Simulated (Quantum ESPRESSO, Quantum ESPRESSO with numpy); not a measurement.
## K2Se: electron mobility, acoustic against temperature, fitted and tested on a withheld row

System: K2Se, 2 K and 1 Se in the cell, space group Fm-3m. Cell as run: a = 5.237, b = 5.237, c = 5.237 Å, angles 60.0, 60.0, 60.0°, 3 atoms. From the study “What limits the mobility in K2Se”.

Method: DFT LDA, scalar-relativistic, plane waves, GBRV ultrasoft pseudopotentials (Quantum ESPRESSO 7.5). Settings shared by all rows: cutoff 40 Ry, fixed occupations. The relaxation-time mobilities include in-scattering, computed again from the inputs after a first pass without it. The continuum model cannot tell whether a carrier traps itself on a few atoms, as holes do in many halides and oxides. Two models stand side by side: the polaron model dresses the carrier and counts polar modes alone, while the relaxation-time model keeps the bare mass and adds acoustic and impurity scattering, so their mobilities need not agree. Hellwarth's formula also reads low where kT is well under the phonon energy, by about 3kT/2ħω. These are closed-form models on parabolic, isotropic bands, good for trends.

Models at n = N_ionised = 1e16 cm^-3; no intervalley or optical deformation scattering.

Computed values, one withheld:

```csv
temperature (K),"electron mobility, acoustic (cm²/Vs)"
100,625000
150,340000
200,221000
300,120000
400,?
500,56000
700,33800
```

What electron mobility, acoustic should the row at temperature = 400 K hold? Fit a suitable law to the other rows.

**Law.** Phonon-limited mobilities often follow a power of the temperature over a limited range, a straight line of ln μ against ln T. Only rows from 200 K up are used. In symbols, ln μ = c0 + c1 ln T, with electron mobility, acoustic in cm²/Vs.

**Fit.** Least squares on 4 rows: the means are 5.94195 for ln T and 11.3406 for ln μ; the sums about the means are Sxx = 0.916402 and Sxy = -1.37266. So c1 = Sxy/Sxx = -1.4979 and c0 = 11.3406 − c1 × 5.94195 = 20.241.

```csv
temperature (K),ln T,ln μ,computed,fit,computed − fit
200,5.2983,12.3059,221000,220725.8,274.2
300,5.7038,11.6952,120000,120244.0,-244.0
500,6.2146,10.9331,56000,55946.5,53.5
700,6.5511,10.4282,33800,33796.3,3.7
```

The exponent is c1 = -1.5, so μ goes as T^-1.5 over this range. This recovers the T^(−3/2) law that the deformation-potential formula has built in.

**Prediction.** At temperature = 400 K, ln T = 5.9915, the fit gives ln μ = 11.2663, so the law predicts 78145.8 cm²/Vs. The computed value is 78200 cm²/Vs, 54.2 above the prediction (0.1 % of it). The row lies between fitted rows, so this is an interpolation.

Measured cost of this study's runs, whether or not they are used above (LDA, K2Se, 3 atoms, cutoff 40 Ry), on shared hosts:

| program | run | k-mesh | dense mesh | hardware | runs | wall time |
| --- | --- | --- | --- | --- | --- | --- |
| Quantum ESPRESSO's pw.x | SCF | 4×4×4 | – | 4 MPI ranks of Arm Neoverse V2 | 5 | 4.5 to 13 s each |
| Quantum ESPRESSO's pw.x | cell relaxation | 6×6×6 | – | 4 MPI ranks of Arm Neoverse V2 | 1 | 70 s |
| Quantum ESPRESSO's pw.x | SCF | 6×6×6 | – | 4 MPI ranks of Arm Neoverse V2 | 1 | 11 s |
| Quantum ESPRESSO's pw.x | states at fixed density | 14×14×14 | 14×14×14 | 4 MPI ranks of Arm Neoverse V2 | 1 | 53 s |
| Quantum ESPRESSO's pw.x | bands at fixed density | – | – | 4 MPI ranks of Arm Neoverse V2 | 8 | 2.8 to 51 s each |
| Quantum ESPRESSO's pw.x | relaxation of atoms | 4×4×4 | – | 4 MPI ranks of Arm Neoverse V2 | 2 | 37 to 44 s each |
| Quantum ESPRESSO's ph.x | phonons by linear response | 6×6×6 | – | 4 MPI ranks of Arm Neoverse V2 | 1 | 2.3 min |
| Quantum ESPRESSO's dynmat.x | zone-centre modes, IR and Raman | 6×6×6 | – | 1 thread of Arm Neoverse V2 | 2 | 0.46 s each |

Each time is that of one step. Some steps read the files of earlier runs, which need not all be listed here.

[Launcher and loader lines and one remark on files are left out of these logs.]

[Logs are printed without paths, hosts, clocks, repeated set-up lines and the standing remarks that a program may print on its own settings, such as how far it seeks lower states.]

[Hosts, paths, dates, database ids (printed as entryN), source tags and the programs' standing remarks are cut or masked in the printed files.]
